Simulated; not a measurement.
# Screened interactions in SrMoO3 (Pm-3m), part 2 of 2

Wanted: the parameters of a Hubbard-Kanamori model for SrMoO3 (Pm-3m).

Non-magnetic LDA, then constrained RPA, plane waves, PAW.

So far. Step 3 (Constrained RPA: Mo t2g, bands v1 to c2, 4×4×4 mesh …): On the Mo t2g shell, screening brings the on-site interaction from 11.6 eV down to U = 2.99 eV.

**4. Constrained RPA: Mo t2g + anion p, bands v10 to c2, 4×4×4 mesh, medium accuracy**

Level of this step: constrained RPA on LDA, plane waves, PAW.

input.yaml reads:

```yaml
crystal:
  lattice:
    - [0.0, -3.976, 0.0]
    - [0.0, 0.0, 3.976]
    - [-3.976, 0.0, 0.0]
  atoms:
    - { symbol: Sr, position: [0.0, 0.0, 0.0] }
    - { symbol: Mo, position: [0.5, 0.5, 0.5] }
    - { symbol: O, position: [0.5, 0.5, 0.0] }
    - { symbol: O, position: [0.5, 0.0, 0.5] }
    - { symbol: O, position: [0.0, 0.5, 0.5] }
kpoints:
  mp_grid: { grid: [8, 8, 8] }
hamiltonian:
  xc: lda
scf:
  occupations: { method: gaussian, width: 0.08 }
  n_extra_bands: 19
  max_iter: 150
  lower_state_search: "off"
output:
  crpa:
    kmesh: [4, 4, 4]
    target_bands: [v10, c2]
    projections:
      - { species: Mo, l: d, shell: 4, orbitals: [dxz, dyz, dxy] }
      - { species: O, l: p, shell: 2 }
  local_orbitals:
    kmesh: [8, 8, 8]
    orbitals:
      - { species: Mo, l: d, shell: 4, orbitals: [dxz, dyz, dxy] }
      - { species: O, l: p, shell: 2 }
    window: { bands: [v10, c2] }
    seedname: lo
```

Launch:

```console
dft run input.yaml --threads 16 --pin off --max-ram 36864MiB --backend cpu --events-out ev --progress --plain --runs-dir out
```

Numbers of over 12 decimals in the logs are rounded to 6 here.

Output:

```text
[...]
Crystal: 5 atoms, lattice volume = 62.855 Å³
Basis set: ecut = 420 eV, 1237 PW (Γ)
Bands: 40, of which v1, the nominal top of the filled ones, is band 21 counted from 1 (20 counted from 0)
Symmetry: 48 space group operations
[...]
k-points: 35 of 512
[...]
SCF iter   1: F=—  HF=-9958.208279 eV  |F-HF|=—  |Δ(HF+E_count)|=         —  Δρ=1.59e-2  dr2=1.37e-1  ethr=1.77e-3  ⟨swp⟩=8.0  Hψ=7281  notcnv=0  defer=258
[...]
SCF iter   6: F=-9958.170798 eV  HF=-9958.170798 eV  |F-HF|=7.89e-8  |Δ(HF+E_count)|=   2.82e-7  Δρ=1.02e-5  dr2=9.97e-8  ethr=2.38e-10  ⟨swp⟩=11.3  Hψ=7318  notcnv=0
SCF 1 converged in 6 iterations: F = -9958.170798 eV  dr2 = 9.97e-8
[...]
cRPA screening: q 1/64
cRPA screening: q 2/64
cRPA screening: q 8/64 (q-point 3)
cRPA screening: q 11/64 (q-point 6)
cRPA screening: q 17/64 (q-point 7)
cRPA screening: q 29/64 (q-point 8)
cRPA screening: q 35/64 (q-point 11)
cRPA screening: q 38/64 (q-point 22)
cRPA screening: q 40/64 (q-point 23)
cRPA screening: q 46/64 (q-point 24)
cRPA screening: q 52/64 (q-point 27)
cRPA screening: q 58/64 (q-point 28)
cRPA screening: q 64/64 (q-point 43)
SCF converged after 6 iterations
Free energy (F): -9958.170798 eV
[...]
Internal energy: -9958.168461 eV  (E = F + TS)
E sigma→0 (E₀):  -9958.169629 eV
Entropy (-TS):   -0.002337 eV (-0.467 meV/atom)
Fermi energy:    13.462629 eV
[...]
--- Band table (eV; the first three rows and the last of 35) ---
  k-point 0: bands = [... 17 lower, 9.5786, 9.5786, 9.5786, 11.4853, 11.4853, 11.4853, 15.2559, 15.2559, ... 15 higher]
  k-point 1: bands = [... 17 lower, 9.0636, 9.4834, 9.4834, 11.5133, 11.9798, 11.9798, 15.2595, 15.6929, ... 15 higher]
  k-point 2: bands = [... 17 lower, 8.5408, 9.3804, 9.3804, 11.5831, 12.9435, 12.9435, 15.2647, 16.2825, ... 15 higher]
  k-point 34: bands = [... 17 lower, 10.0929, 10.0929, 10.0929, 15.2566, 15.2566, 15.2566, 16.8687, 16.8687, ... 15 higher]
[...]
χ-basis size per q: N_G = 208..251
[...]
Each shell's averages of U are screened by what lies outside the whole window alone: parameters of one model of all the shells.
    Site 1, 4D, 3 of 5 d orbitals (Wannier functions 1, 2, 3; wannier90's mr 2, 3, 5):
      screened: U = 4.9656 eV, U' = 4.0823 eV, J = 0.4515 eV
      screened, to within: U = 6.8e-3 eV, U' = 6.8e-3 eV, J = 7.4e-4 eV
      bare: V = 14.3749 eV, V' = 13.2042 eV, J = 0.6071 eV
    Site 2, 2P, 3 of 3 p orbitals (Wannier functions 4, 5, 6; wannier90's mr 1, 2, 3):
      screened: U = 6.0310 eV, U' = 4.6692 eV, J = 0.6247 eV
      screened, to within: U = 1.2e-2 eV, U' = 1.2e-2 eV, J = 9.3e-4 eV
      bare: V = 18.0065 eV, V' = 16.2056 eV, J = 0.8207 eV
    Site 3, 2P, 3 of 3 p orbitals (Wannier functions 7, 8, 9; wannier90's mr 1, 2, 3):
      screened: U = 6.0310 eV, U' = 4.6692 eV, J = 0.6247 eV
      screened, to within: U = 1.2e-2 eV, U' = 1.2e-2 eV, J = 9.3e-4 eV
      bare: V = 18.0065 eV, V' = 16.2056 eV, J = 0.8207 eV
    Site 4, 2P, 3 of 3 p orbitals (Wannier functions 10, 11, 12; wannier90's mr 1, 2, 3):
      screened: U = 6.0310 eV, U' = 4.6692 eV, J = 0.6247 eV
      screened, to within: U = 1.2e-2 eV, U' = 1.2e-2 eV, J = 9.3e-4 eV
      bare: V = 18.0065 eV, V' = 16.2056 eV, J = 0.8207 eV
[...]
```

Run time: 26 s. Hardware: 16 threads of Intel Xeon 6975P-C (Granite Rapids), shared host; peak memory 1.1 GiB.

This step gave:

* U: 4.966 eV
* U prime (inter-orbital): 4.082 eV
* J: 0.4515 eV
* bare V: 14.37 eV
* bare J: 0.6071 eV
* stated bound on U: 0.006759 eV
* U over bare V: 0.3454
* electrons in the window: 20.00
* head of the constrained inverse dielectric matrix: 0.2435
* least eigenvalue of the projection's overlap: 0.5762
* target functions: 12
* bands in the sums: 46
* r.m.s. miss of the model bands: 4.33e-4 eV
* width of the target bands: 10.25 eV
* weight of the projected orbitals in the window: 0.9497

On the Mo t2g shell, screening brings the on-site interaction from 14.4 eV down to U = 4.97 eV.

Kanamori averages over each shell's functions. Crpa shells, by row:

```tsv
site	element	shell	orbitals	U (eV)	U' (eV)	J (eV)	bare V (eV)	bare V' (eV)	bare J (eV)	bound on U (eV)
2	Mo	4D	3	4.966	4.082	0.4515	14.37	13.2	0.6071	0.006759
3	O	2P	3	6.031	4.669	0.6247	18.01	16.21	0.8207	0.01127
4	O	2P	3	6.031	4.669	0.6247	18.01	16.21	0.8207	0.01127
5	O	2P	3	6.031	4.669	0.6247	18.01	16.21	0.8207	0.01127
```

Density-density elements U_iijj, eV. U matrix, by row:

```tsv
orbital	Mo2 dxz	Mo2 dyz	Mo2 dxy	O3 pz	O3 px	O3 py	O4 pz	O4 px	O4 py	O5 pz	O5 px	O5 py
Mo2 dxz	4.966	4.082	4.082	2.034	2.358	1.972	2.358	2.034	1.972	1.778	1.778	2.04
Mo2 dyz	4.082	4.966	4.082	1.778	2.04	1.778	2.358	1.972	2.034	2.034	1.972	2.358
Mo2 dxy	4.082	4.082	4.966	1.972	2.358	2.034	2.04	1.778	1.778	1.972	2.034	2.358
O3 pz	2.034	1.778	1.972	6.27	4.558	4.892	1.387	1.435	1.338	1.276	1.338	1.321
O3 px	2.358	2.04	2.358	4.558	5.553	4.558	1.413	1.387	1.321	1.321	1.387	1.413
O3 py	1.972	1.778	2.034	4.892	4.558	6.27	1.321	1.338	1.276	1.338	1.435	1.387
O4 pz	2.358	2.358	2.04	1.387	1.413	1.321	5.553	4.558	4.558	1.387	1.321	1.413
O4 px	2.034	1.972	1.778	1.435	1.387	1.338	4.558	6.27	4.892	1.338	1.276	1.321
O4 py	1.972	2.034	1.778	1.338	1.321	1.276	4.558	4.892	6.27	1.435	1.338	1.387
O5 pz	1.778	2.034	1.972	1.276	1.321	1.338	1.387	1.338	1.435	6.27	4.892	4.558
O5 px	1.778	1.972	2.034	1.338	1.387	1.435	1.321	1.276	1.338	4.892	6.27	4.558
O5 py	2.04	2.358	2.358	1.321	1.413	1.387	1.413	1.321	1.387	4.558	4.558	5.553
```

Exchange elements U_ijji, eV. J matrix, by row:

```tsv
orbital	Mo2 dxz	Mo2 dyz	Mo2 dxy	O3 pz	O3 px	O3 py	O4 pz	O4 px	O4 py	O5 pz	O5 px	O5 py
Mo2 dxz	-	0.451	0.451	0.055	0.105	0.011	0.105	0.055	0.011	0.009	0.009	0.043
Mo2 dyz	0.451	-	0.451	0.009	0.043	0.009	0.105	0.011	0.055	0.055	0.011	0.105
Mo2 dxy	0.451	0.451	-	0.011	0.105	0.055	0.043	0.009	0.009	0.011	0.055	0.105
O3 pz	0.055	0.009	0.011	-	0.593	0.689	0.005	0.011	0.003	0.001	0.003	0.001
O3 px	0.105	0.043	0.105	0.593	-	0.593	0.009	0.005	0.001	0.001	0.005	0.009
O3 py	0.011	0.009	0.055	0.689	0.593	-	0.001	0.003	0.001	0.003	0.011	0.005
O4 pz	0.105	0.105	0.043	0.005	0.009	0.001	-	0.593	0.593	0.005	0.001	0.009
O4 px	0.055	0.011	0.009	0.011	0.005	0.003	0.593	-	0.689	0.003	0.001	0.001
O4 py	0.011	0.055	0.009	0.003	0.001	0.001	0.593	0.689	-	0.011	0.003	0.005
O5 pz	0.009	0.055	0.011	0.001	0.001	0.003	0.005	0.003	0.011	-	0.689	0.593
O5 px	0.009	0.011	0.055	0.003	0.005	0.011	0.001	0.001	0.003	0.689	-	0.593
O5 py	0.043	0.105	0.105	0.001	0.009	0.005	0.009	0.001	0.005	0.593	0.593	-
```

Projected local orbitals of the target window. The electronic bands at the labelled points (eV, zero at the Fermi level; # counts the bands kept):

```tsv
point	#7	#8	#9	#10	#11	#12
Γ	-3.88	-3.88	-3.88	-1.98	-1.98	-1.98
halfway	-4.92	-4.08	-4.08	-1.88	-0.52	-0.52
X	-5.26	-4.17	-4.17	-1.78	0.71	0.71
halfway	-4.89	-4.69	-4.00	-0.42	0.72	0.93
M	-4.91	-4.89	-3.45	0.74	0.74	1.49
halfway	-4.78	-4.54	-4.11	-0.58	-0.37	0.02
Γ	-3.88	-3.88	-3.88	-1.98	-1.98	-1.98
halfway	-4.32	-4.32	-3.98	0.10	0.18	0.18
R	-3.37	-3.37	-3.37	1.79	1.79	1.79
halfway	-4.32	-4.15	-3.89	0.28	1.02	1.07
X	-5.26	-4.17	-4.17	-1.78	0.71	0.71
jump to R	-3.37	-3.37	-3.37	1.79	1.79	1.79
halfway	-4.02	-4.02	-3.41	1.15	1.15	1.65
M	-4.91	-4.89	-3.45	0.74	0.74	1.49
```

The same for Kohn-Sham, solved directly:

```tsv
point	#7	#8	#9	#10	#11	#12
Γ	-3.88	-3.88	-3.88	-1.98	-1.98	-1.98
X	-5.26	-4.17	-4.17	-1.78	0.71	0.71
M	-4.91	-4.89	-3.45	0.74	0.74	1.49
Γ	-3.88	-3.88	-3.88	-1.98	-1.98	-1.98
R	-3.37	-3.37	-3.37	1.79	1.79	1.79
X	-5.26	-4.17	-4.17	-1.78	0.71	0.71
R	-3.37	-3.37	-3.37	1.79	1.79	1.79
M	-4.91	-4.89	-3.45	0.74	0.74	1.49
```

Onsite levels, by row:

```tsv
orbital	level less Fermi level (eV)
Mo2 dxz	-1.615
Mo2 dyz	-1.615
Mo2 dxy	-1.615
O3 pz	-4.588
O3 px	-6.702
O3 py	-4.588
O4 pz	-6.702
O4 px	-4.588
O4 py	-4.588
O5 pz	-4.588
O5 px	-4.588
O5 py	-6.702
```

Largest distinct elements between sites. Hoppings, by row:

```tsv
from	to	cell	distance (Å)	t (eV)
Mo2 dyz	O4 py	0 1 0	1.988	-1.552
O5 py	O5 py	-1 0 0	3.976	0.8596
O4 py	O4 py	0 -1 0	3.976	-0.2635
O5 py	O4 py	-1 0 0	2.811	0.1841
O5 px	O3 py	0 0 0	2.811	-0.1707
O4 py	O3 py	0 0 1	2.811	-0.0707
O3 py	O3 py	-1 -1 0	5.623	0.0606
Mo2 dxy	Mo2 dxy	-1 0 0	3.976	-0.0533
O4 pz	O3 px	0 -1 0	2.811	0.0519
O5 py	O5 py	-2 0 0	7.952	0.0518
O3 py	O3 pz	-1 1 0	5.623	0.0513
O5 px	O5 px	0 0 -1	3.976	0.0443
```

**5. The windows together**

Times are wall times on 16 threads of Intel Xeon 6975P-C (Granite Rapids), shared host, good to a factor of about two.

```tsv
target	bands	functions	width (eV)	bare V (eV)	U (eV)	U′ (eV)	J (eV)	U/V	time
Mo t2g	v1–c2	3	3.77	11.63	2.99	2.38	0.29	0.26	6.5 s
Mo t2g + anion p	v10–c2	12	10.25	14.37	4.97	4.08	0.45	0.35	26 s
```

**6. Beside a published calculation**

Published values for Mo t2g (constrained RPA on LDA, LAPW basis, projected t2g orbitals; Vaugier, Jiang, Biermann, Phys. Rev. B 86, 165105 (2012), Table III, arXiv:1206.3533):

```tsv
quantity	here (eV)	published (eV)	difference (%)
U	2.99	3	+0
J	0.29	0.31	−6
bare V	11.63	11.6	+0
```

**7. Results**

```yaml
mo_t2g: U 2.99 eV, U′ 2.38 eV, J 0.29 eV, bare V 11.6 eV
mo_t2g_anion_p: U 4.97 eV, U′ 4.08 eV, J 0.45 eV, bare V 14.4 eV
method: constrained RPA on non-magnetic LDA, 4×4×4 mesh, static; search for lower states off
```

**Reading.** For Mo t2g, screening cuts the on-site interaction from 11.63 eV to 2.99 eV (26 %), while J goes only from 0.41 eV to 0.29 eV: the monopole is screened far more than the multipoles. U − 2J differs from U′ by +0.03 eV, so the Kanamori relation holds well. U is 0.79 times the width of the target bands. With the window Mo t2g + anion p U becomes 4.97 eV and the bare V 14.37 eV, so U/V goes from 0.26 to 0.35. The published U of 3 eV, itself a calculation in another basis and with its own orbitals, lies +0.01 eV from this one. The parent state is non-magnetic and the interaction static (zero frequency); U depends on the window and the orbitals, so it belongs to this model alone. The bands cross the Fermi level under this constraint, which need not be the crystal's state: magnetic order, correlation or a lattice distortion may open a gap. A window that holds the anion p bands defines a model with explicit ligands; its U belongs to that model and is not the U of DFT+U.

[Paths, hosts, dates, memory and timing lines, banners, echoed tables and standing remarks are left out of the program output.]

[Logs are printed without paths, hosts, clocks, repeated set-up lines and the standing remarks that a program may print on its own settings, such as how far it seeks lower states.]

[Runs of the session that timed out or met a known fault of the program may be left out.]

[Hosts, paths, dates, database ids (printed as entryN), source tags and the programs' standing remarks are cut or masked in the printed files.]
